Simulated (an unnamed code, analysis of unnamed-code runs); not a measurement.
**Moving an added electron between Mo sites in Na2MoO4 (Fd-3m)**

Aim: the energy barrier that a trapped electron meets when it moves from one Mo atom to another one nearby in Na2MoO4 (Fd-3m). The model is a cell of 56 host atoms.

Program: the unnamed code. Level of theory: plane-wave PAW DFT, PBEsol+U; relaxation of all atoms of a supercell at fixed charge in a uniform background. Results are calculated unless marked as measured.

Most raw output is cut from this account.

In doubt: warnings of the run leave room for a lower electronic state (step 3), so energies may not be the lowest and differences between runs may mislead.

## 1. Starting point

The cell holds 56 atoms: 16 Na, 8 Mo and 32 O. Cell: a = 9.086 Å, b = 9.086 Å, c = 9.086 Å, α = 90.0°, β = 90.0°, γ = 90.0°. It derives from Na2MoO4 (space group Fd-3m). Nearest the centre at fractional (0.625, 0.375, 0.375): Mo20 at 1.97 Å, Mo23 at 1.97 Å, O36 at 2.17 Å, O39 at 2.17 Å, O43 at 2.17 Å, O47 at 2.17 Å, O27 at 2.17 Å, O49 at 2.17 Å.

Hubbard terms: Mo d 5.0 eV. They were chosen, not fitted, to curb self-interaction in the shells named, the trial site's among them. The two sites are Mo20 and Mo23. The cell's shortest repeat is 9.1 Å.

## 2. The cell without the carrier

The neutral cell is relaxed first, from small random displacements, so that bond lengths and moments with the carrier can be set beside those of a relaxed cell without it.

File neutral.relax/input.yaml:

```yaml
crystal:
  lattice:
    - [9.08573038, 0.0, 0.0]
    - [0.0, 9.08573038, 0.0]
    - [0.0, 0.0, 9.08573038]
  atoms:
    - { symbol: Na, position: [0.125, 0.125, 0.125] }
    - { symbol: Na, position: [0.125, 0.625, 0.625] }
    - { symbol: Na, position: [0.625, 0.125, 0.625] }
    - { symbol: Na, position: [0.625, 0.625, 0.125] }
    - { symbol: Na, position: [0.125, 0.375, 0.375] }
    - { symbol: Na, position: [0.125, 0.875, 0.875] }
    - { symbol: Na, position: [0.625, 0.375, 0.875] }
    - { symbol: Na, position: [0.625, 0.875, 0.375] }
[... 44 atom lines left out ...]
    - { symbol: O, position: [0.362758, 0.137242, 0.637242] }
    - { symbol: O, position: [0.362758, 0.637242, 0.137242] }
    - { symbol: O, position: [0.862758, 0.137242, 0.137242] }
    - { symbol: O, position: [0.862758, 0.637242, 0.637242] }
basis:
  ecutwfc: 420
  xc_grid: 2
hamiltonian:
  xc: pbesol
  hubbard: { sites: [{ species: Mo, l: d, u_eff: 5.0 }] }
kpoints:
  mp_grid: { grid: [1, 1, 1] }
scf:
  occupations: { method: fermi_dirac, width: 0.01 }
  max_iter: 120
  lower_state_search: "off"
output:
  forces: true
relax:
  f_tol: 0.02
  max_steps: 70
  random_displacement: { amplitude: 0.04, seed: 6004 }
checkpoint:
  write: "../neutral.relax.run"
  compress: false
  write_wavefunctions: true
  write_every: 100000
```

On the command line:

```console
dft run input.yaml --threads 4 --pin off --max-ram 9420MiB --backend cpu --events-out ev --progress --plain --runs-dir out
```

Wall time 22 s (4 threads of Arm Neoverse V1, shared host); peak memory 0.98 GiB.

The largest displacement from an ideal site is 0.005 Å.

## 3. The electron on the first site

The nearest neighbour or neighbours of the site start displaced and the site's starting moment is changed by the carrier's spin, since a carrier doesn't trap itself in the undistorted lattice.

File A.relax/input.yaml:

```yaml
crystal:
  lattice:
    - [9.08573038, 0.0, 0.0]
    - [0.0, 9.08573038, 0.0]
    - [0.0, 0.0, 9.08573038]
  atoms:
    - { symbol: Na, position: [0.124464, 0.124525, 0.125544] }
    - { symbol: Na, position: [0.12445, 0.624619, 0.625295] }
    - { symbol: Na, position: [0.624495, 0.124832, 0.625537] }
    - { symbol: Na, position: [0.624065, 0.624928, 0.125406] }
    - { symbol: Na, position: [0.12414, 0.374546, 0.375644] }
    - { symbol: Na, position: [0.124773, 0.874566, 0.875427] }
    - { symbol: Na, position: [0.624448, 0.374423, 0.875883] }
    - { symbol: Na, position: [0.624761, 0.874996, 0.375284] }
[... 44 atom lines left out ...]
    - { symbol: O, position: [0.362221, 0.136747, 0.63768] }
    - { symbol: O, position: [0.362399, 0.636675, 0.13747] }
    - { symbol: O, position: [0.862258, 0.136926, 0.137863] }
    - { symbol: O, position: [0.862403, 0.636887, 0.637498] }
total_charge: -1
basis:
  ecutwfc: 420
  xc_grid: 2
hamiltonian:
  xc: pbesol
  hubbard: { sites: [{ species: Mo, l: d, u_eff: 5.0 }] }
kpoints:
  mp_grid: { grid: [1, 1, 1] }
magnetization:
  spin_polarized: true
  initial_magnetization: 1
  spin_locking: { lock_magnetization: hard }
scf:
  occupations: { method: fermi_dirac, width: 0.01 }
  max_iter: 120
  lower_state_search: "off"
output:
  forces: true
relax:
  f_tol: 0.015
  max_steps: 70
  escape_saddle: false
checkpoint:
  write: "../A.relax.run"
  compress: false
  write_wavefunctions: true
  write_every: 100000
```

The job ended after 93 s (4 threads; peak memory 1.5 GiB; 6 min of CPU time).

The steps of the relaxation:

```csv
step,energy less that of the first step (eV),largest force component (eV/Å)
1,0.0000,0.7872
2,-0.2196,0.1019
3,-0.2401,0.0682
4,-0.2442,0.0113
```

The atoms that moved most (Å):

```csv
atom,dx,dy,dz,length
O49,0.089,-0.013,-0.015,0.092
O30,0.089,0.012,0.013,0.091
O36,-0.087,0.013,-0.015,0.089
O39,-0.087,-0.014,0.013,0.089
Na5,0.081,0.019,0.017,0.085
Na2,0.079,-0.019,-0.018,0.083
Na16,-0.077,-0.019,0.021,0.082
Na11,-0.076,0.017,-0.020,0.080
```

The moves above count from the input, in which the site's nearest neighbours were already displaced; the distances below compare with the cell without the carrier.

Distances from Mo20 without and with the electron:

```csv
atom,without (Å),with (Å)
O49,1.77,1.84
O36,1.77,1.84
O30,1.78,1.84
O39,1.78,1.84
```

The largest changes of the moments are 0.45 μB on Mo20, 0.02 μB on O49 and 0.02 μB on O30. The largest part sits on the chosen site.

## 4. The electron on the second site

The same start is made on the second site, to get the end of the hop.

File B.relax/input.yaml:

```yaml
crystal:
  lattice:
    - [9.08573038, 0.0, 0.0]
    - [0.0, 9.08573038, 0.0]
    - [0.0, 0.0, 9.08573038]
  atoms:
    - { symbol: Na, position: [0.124464, 0.124525, 0.125544] }
    - { symbol: Na, position: [0.12445, 0.624619, 0.625295] }
[... 17 atom lines left out ...]
    - { symbol: Mo, position: [0.499341, 0.499651, 0.500567] }
[... 2 atom lines left out ...]
    - { symbol: Mo, position: [0.749397, 0.249686, 0.250623], spin: 1.0 }
[... 12 atom lines left out ...]
    - { symbol: O, position: [0.612097, 0.612434, 0.387755] }
[... 2 atom lines left out ...]
    - { symbol: O, position: [0.612114, 0.386849, 0.613419] }
[... 7 atom lines left out ...]
    - { symbol: O, position: [0.630147, 0.368848, 0.131494] }
[... 1 atom line left out ...]
    - { symbol: O, position: [0.386557, 0.386825, 0.387838] }
[... 6 atom lines left out ...]
    - { symbol: O, position: [0.862403, 0.636887, 0.637498] }
total_charge: -1
basis:
  ecutwfc: 420
  xc_grid: 2
hamiltonian:
  xc: pbesol
  hubbard: { sites: [{ species: Mo, l: d, u_eff: 5.0 }] }
kpoints:
  mp_grid: { grid: [1, 1, 1] }
magnetization:
  spin_polarized: true
  initial_magnetization: 1
  spin_locking: { lock_magnetization: hard }
scf:
  occupations: { method: fermi_dirac, width: 0.01 }
  max_iter: 120
  lower_state_search: "off"
output:
  forces: true
relax:
  f_tol: 0.015
  max_steps: 70
  escape_saddle: false
checkpoint:
  write: "../B.relax.run"
  compress: false
  write_wavefunctions: true
  write_every: 100000
```

It took 83 s on 4 threads; peak memory 1.5 GiB.

Distances from Mo23 without and with the electron:

```csv
atom,without (Å),with (Å)
O43,1.77,1.84
O55,1.78,1.84
O27,1.78,1.84
O47,1.78,1.84
```

The largest changes of the moments are 0.45 μB on Mo23, 0.02 μB on O27 and 0.02 μB on O43. The largest part sits on the chosen site.

## 5. Points on the line between the two structures

All atoms move on the straight line between the two relaxed structures, 2.24 amu^1/2 Å long in mass-weighted terms. Each point starts from the state of the point before, once from either end, so that both localised states can be followed; the midpoint is also started with the carrier shared.

File A.x0500/input.yaml:

```yaml
crystal:
  lattice:
    - [9.08573038, 0.0, 0.0]
    - [0.0, 9.08573038, 0.0]
    - [0.0, 0.0, 9.08573038]
  atoms:
    - { symbol: Na, position: [0.122936, 0.125884, 0.126751] }
    - { symbol: Na, position: [0.128373, 0.623144, 0.623945] }
[... 17 atom lines left out ...]
    - { symbol: Mo, position: [0.498743, 0.500479, 0.501326], spin: 1.0 }
[... 2 atom lines left out ...]
    - { symbol: Mo, position: [0.750374, 0.248859, 0.2497] }
[... 12 atom lines left out ...]
    - { symbol: O, position: [0.609448, 0.618024, 0.385112] }
[... 6 atom lines left out ...]
    - { symbol: O, position: [0.633699, 0.133927, 0.362643] }
[... 3 atom lines left out ...]
    - { symbol: O, position: [0.633728, 0.361885, 0.13484] }
[... 1 atom line left out ...]
    - { symbol: O, position: [0.386325, 0.384513, 0.385337] }
[... 6 atom lines left out ...]
    - { symbol: O, position: [0.863717, 0.637876, 0.638678] }
total_charge: -1
basis:
  ecutwfc: 420
  xc_grid: 2
hamiltonian:
  xc: pbesol
  hubbard: { sites: [{ species: Mo, l: d, u_eff: 5.0 }] }
kpoints:
  mp_grid: { grid: [1, 1, 1] }
magnetization:
  spin_polarized: true
  initial_magnetization: 1
  spin_locking: { lock_magnetization: hard }
scf:
  occupations: { method: fermi_dirac, width: 0.01 }
  max_iter: 120
  lower_state_search: "off"
output:
  forces: true
  eigenvalues: true
  eigenstates: { localisation: true }
  write_density: true
  write_potential: true
  volumetric_format: npy
checkpoint:
  read: "../A.x0375.run"
  write: "../A.x0500.run"
  compress: false
  write_wavefunctions: true
  write_every: 100000
```

Elapsed: 6.4 min, on 4 threads; peak memory 1.7 GiB; 24 min of CPU time.

From eigenstates.tsv, first k-point; energies on the run's zero. The participation number counts the atoms that a state is spread over, of 56; bands count from 0.

```csv
spin,band,energy (eV),occupation,participation,largest share on,share
down,218,4.388,1.00,8.8,O43,0.24
down,219,4.396,1.00,10.2,O47,0.17
down,220,4.432,1.00,12.0,O36,0.13
down,221,4.463,1.00,8.0,O30,0.23
down,222,4.475,1.00,7.3,O30,0.24
down,223,4.497,1.00,8.3,O36,0.18
down,224,8.631,0.00,12.5,Mo18,0.17
down,225,8.641,0.00,15.0,Mo17,0.12
down,226,8.718,0.00,10.3,Mo18,0.20
down,227,8.720,0.00,10.3,Mo24,0.19
down,228,8.789,0.00,12.4,Mo21,0.18
up,219,4.397,1.00,9.8,O47,0.18
up,220,4.429,1.00,12.7,O49,0.12
up,221,4.468,1.00,7.6,O30,0.24
up,222,4.473,1.00,7.0,O30,0.26
up,223,4.505,1.00,7.8,O49,0.22
up,224,8.179,0.87,7.7,Mo20,0.24
up,225,8.216,0.13,7.9,Mo23,0.24
up,226,8.619,0.00,13.1,Mo18,0.17
up,227,8.623,0.00,14.3,Mo24,0.14
up,228,8.686,0.00,8.9,Mo18,0.19
up,229,8.690,0.00,8.9,Mo24,0.21
```

The largest moments in the atoms' spheres: Mo20 0.26, Mo23 0.25, Mo22 0.01, O47 -0.01, Mo17 0.01, O27 -0.01 μB.

Spin density in the ac plane at fractional y = 0.375, through the centre, with atoms of Na and O within 0.45 Å of it.

Values in units of 1e-2 e/Å³, 13 rows by 16 columns, each cell a mean:
```
 0.0  0.0  0.0  0.0  0.0  0.0  0.0  0.0  0.0  0.0  0.0  0.0  0.0  0.0  0.0  0.0
 0.0  0.0  0.0  0.0  0.0 -0.1 -0.1  0.0  0.0  0.0  0.0  0.0  0.0  0.0  0.0  0.0
 0.0  0.0  0.0  0.0  0.0  0.0  0.0  0.0  0.0  0.0  0.0  0.0  0.0  0.0  0.0  0.0
 0.0  0.0  0.0  0.0  0.1  0.0  0.0  0.0  0.1  0.2 -0.1  0.0  0.0  0.0  0.0  0.0
 0.0  0.0  0.0  0.0  0.0  0.0  0.0  0.0 -0.1  0.6 -0.4  0.2  0.1  0.0  0.0  0.0
 0.0  0.0  0.0  0.0  0.0  0.0  0.1  0.3  0.3 -1.0 -0.2  0.2  0.1  0.1  0.0  0.0
 0.0  0.0  0.0  0.0  0.0 -0.1 -0.1  0.5  0.9  0.1  0.0  0.0  0.1  0.1  0.1  0.1
 0.0  0.0  0.0  0.0  0.2  0.6 -1.2 -0.3  0.3  0.1  0.1  0.0 -0.1 -0.5 -0.4 -0.1
 0.0  0.0  0.0  0.0  0.1 -0.2  0.0  0.2  0.0  0.0  0.1  0.3  0.2 -1.3  0.2  0.0
 0.0  0.0  0.0  0.0  0.0  0.0  0.1  0.2  0.1  0.0  0.2  2.2  2.9  0.5 -0.1  0.0
 0.0  0.0  0.0  0.0  0.0  0.0  0.0  0.1  0.1 -0.2 -1.0  0.1  0.8  0.3  0.0  0.0
 0.0  0.0  0.0  0.0  0.0  0.0  0.0  0.0 -0.1 -0.6 -0.7 -0.5  0.0  0.0  0.0  0.0
 0.0  0.0  0.0  0.0  0.0  0.0  0.0  0.0  0.0  0.1  0.1  0.0  0.0  0.0  0.0  0.0
```
Columns run along a (9.1 Å), rows up along c (9.1 Å). Atoms in or near the plane, at fractional coordinates: Na at (0.13, 0.38), Na at (0.62, 0.88), Na at (0.38, 0.13), Na at (0.87, 0.62), O at (0.36, 0.87), O at (0.87, 0.36), O at (0.11, 0.11), O at (0.61, 0.62), O at (0.14, 0.64), O at (0.63, 0.13), O at (0.39, 0.39), O at (0.89, 0.89).

Valence density in the ac plane at fractional y = 0.375, through the centre, with atoms of Na and O within 0.45 Å of it. It is the smooth field of the valence electrons, not physical close to the nuclei.

Values in e/Å³, 13 rows by 16 columns, each cell a mean:
```
 0  0  0  0  0  1  1  0  0  1  2  0  0  1  2  1
 0  0  0  0  1  5  4  1  0  8 12  1  0  3  5  2
 0  0  0  0  1  2  1  0  0  1  1  0  0  0  1  0
 0  1  1  1  0  0  0  0  0  1  0  0  0  0  0  0
 0  3  6  2  0  0  0  0  1  4  4  1  0  8 10  1
 0  1  2  1  0  0  0  0  1  3  2  0  0  3  4  0
 0  0  0  0  0  0  1  0  0  0  0  0  0  0  0  0
 0  5  8  1  0  2  5  1  0  0  0  0  0  2  3  0
 0  4  8  1  0  2  3  1  0  0  0  0  1  4  4  1
 0  0  0  0  0  0  0  0  0  0  0  0  0  1  0  0
 0  1  1  0  0  3  5  0  0  2  3  1  0  0  0  0
 1  4  4  1  0  6 11  1  0  2  4  1  0  0  0  0
 0  1  1  0  0  0  0  0  0  0  0  0  0  0  0  0
```
Columns run along a (9.1 Å), rows up along c (9.1 Å). Atoms in or near the plane, at fractional coordinates: Na at (0.13, 0.38), Na at (0.62, 0.88), Na at (0.38, 0.13), Na at (0.87, 0.62), O at (0.36, 0.87), O at (0.87, 0.36), O at (0.11, 0.11), O at (0.61, 0.62), O at (0.14, 0.64), O at (0.63, 0.13), O at (0.39, 0.39), O at (0.89, 0.89).

Electrostatic potential energy in the ac plane at fractional y = 0.375, through the centre, with atoms of Na and O within 0.45 Å of it. With pseudopotentials it is smooth inside the atoms' cores, unlike the true potential.

Ten even steps from '0' (-47 eV) to '9' (11 eV), each cell a mean:
```
8899999999999988899999888
8999999965799862379984248
9999999721489830048972027
9999999621499841169984359
9999988865799986689999899
9999988889999999999999999
9997788899999999999998899
9952378999999964699974479
9830169999999820389840048
9953489999999831389850048
9998999999988875799986689
9999999999988889999999999
9988899998888889999999999
9842589963368999999986689
9600179940159999999951159
9720379963379999999951159
9876789998899999998875589
9999999999999999988889999
9999999988899998888889999
9966899852379973368999999
9621599720069951049999999
9511499840179973369999999
8755899986789998899999998
8899999999999999999999988
```
Columns run along a (9.1 Å; values clipped at the 3rd and 97th percentile), rows up along c (9.1 Å). Atoms in or near the plane, at fractional coordinates: Na at (0.13, 0.38), Na at (0.62, 0.88), Na at (0.38, 0.13), Na at (0.87, 0.62), O at (0.36, 0.87), O at (0.87, 0.36), O at (0.11, 0.11), O at (0.61, 0.62), O at (0.14, 0.64), O at (0.63, 0.13), O at (0.39, 0.39), O at (0.89, 0.89).

Free energies from the first end:

```csv
started from,fraction,energy (eV),moment change on Mo20 (μB),on Mo23 (μB)
first site,0,0.000,0.45,0.00
first site,0.125,0.020,0.44,0.00
first site,0.25,0.077,0.43,0.01
first site,0.375,0.158,0.39,0.09
first site,0.5,0.199,0.27,0.25
first site,0.625,0.170,0.09,0.38
second site,0.875,0.031,0.00,0.44
second site,0.75,0.088,0.01,0.43
second site,0.625,0.170,0.09,0.38
second site,0.5,0.199,0.27,0.25
second site,0.375,0.158,0.39,0.09
shared,0.5,0.200,0.26,0.25
second site,1,0.011,0.00,0.45
```

## 6. What came out

```
barrier forward                               : 0.20 eV
barrier backward                              : 0.19 eV
distance of the two sites without the carrier : 3.93 Å
carrier at the midpoint                       : shared
```

In words: On this line the electron must cross 0.20 eV to hop 3.93 Å; the ends differ by 0.011 eV, although the sites are alike, so the higher end has not found its lowest form and the barrier is uncertain by that much. At the midpoint the lowest state found shares the carrier between both sites, and no finished start kept it on one. That fits an adiabatic hop but does not prove it, since self-interaction left by this U favours sharing too. With an assumed attempt frequency of 1e13 per second the rate at 300 K would be 5e+09 per second for this barrier, if every crossing succeeded. A straight line need not be the lowest path, so the true barrier at this U can be lower, or higher if the ends can still break their symmetry. No run compares the localised electron with one spread in the band, so its binding is unknown and the barrier may exceed it. The program's search for lower electronic states was switched off in all runs, so that each state is followed; none is shown to be the lowest at its structure. No image-charge correction is applied; it nearly cancels along the line while the charge stays localised. Keep in mind: sampling at the zone centre alone can move energies of charged and open-shell states by tenths of an eV or more in cells of this size; gap and trapping depend on the U chosen (Mo d 5.0 eV).

[Logs are printed without paths, hosts, clocks, repeated set-up lines and the standing remarks that a program may print on its own settings, such as how far it seeks lower states.]

[Hosts, paths, dates, database ids (printed as entryN), source tags and the programs' standing remarks are cut or masked in the printed files.]
